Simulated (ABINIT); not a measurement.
An input for ABINIT 10.8.3 (BiTeI (P3m1)):

```
acell 3*1.0 Angstrom
rprim 
  4.339000001720 -0.000000000399 0.000000000000
  -2.169500000514 3.757684228710 0.000000000000
  0.000000000000 0.000000000000 6.854000000000
ntypat 3
znucl 83 52 53
natom 3
typat 1 2 3
xred 
  -0.000000000000 -0.000000000000 0.921045105949
  0.666666666667 0.333333333333 0.674954292903
  0.333333333333 0.666666666667 0.223300591148
pp_dirpath "pseudos"
pseudos "Bi.upf, Te.upf, I.upf"
ecut 34
ngkpt 3 3 2
nshiftk 1
shiftk 0 0 0
kptopt 1
chksymbreak 0
istwfk *1
occopt 1
irdwfk 1
optdriver 3
nband 228
ecuteps 4.8
inclvkb 2
awtr 1
symchi 1
gwcalctyp 10
mbpt_sciss 0.733 eV
nqptdm 1
qptdm 
  0 0 0
indata_prefix "in"
outdata_prefix "out"
tmpdata_prefix "tmp"
```

```sh
OMP_NUM_THREADS=1 mpirun -n 8 abinit run.abi > log
```

Q: Estimate wall time and host memory on 8 MPI ranks of Arm Neoverse V1, shared host.

It took 16 s; on shared hardware allow 8 s to 32 s. Peak host memory was 2.0 GiB.

[Paths, hosts, dates, memory and timing lines, banners, echoed tables and standing remarks are left out of the program output.]

[Logs are printed without paths, hosts, clocks, repeated set-up lines and the standing remarks that a program may print on its own settings, such as how far it seeks lower states.]

[Runs of the session that timed out or met a known fault of the program may be left out.]

[Hosts, paths, dates, database ids (printed as entryN), source tags and the programs' standing remarks are cut or masked in the printed files.]

[G0W0 gaps are taken among the corrected bands and points alone; a level outside them can change the order at an edge.]

[Where the unnamed code stands beside ABINIT at settings called matched, ABINIT's density can come from a denser mesh and the files from another edition; pairs whose starting gaps differed by over 0.03 eV were left out, so agreement reads better than it is.]
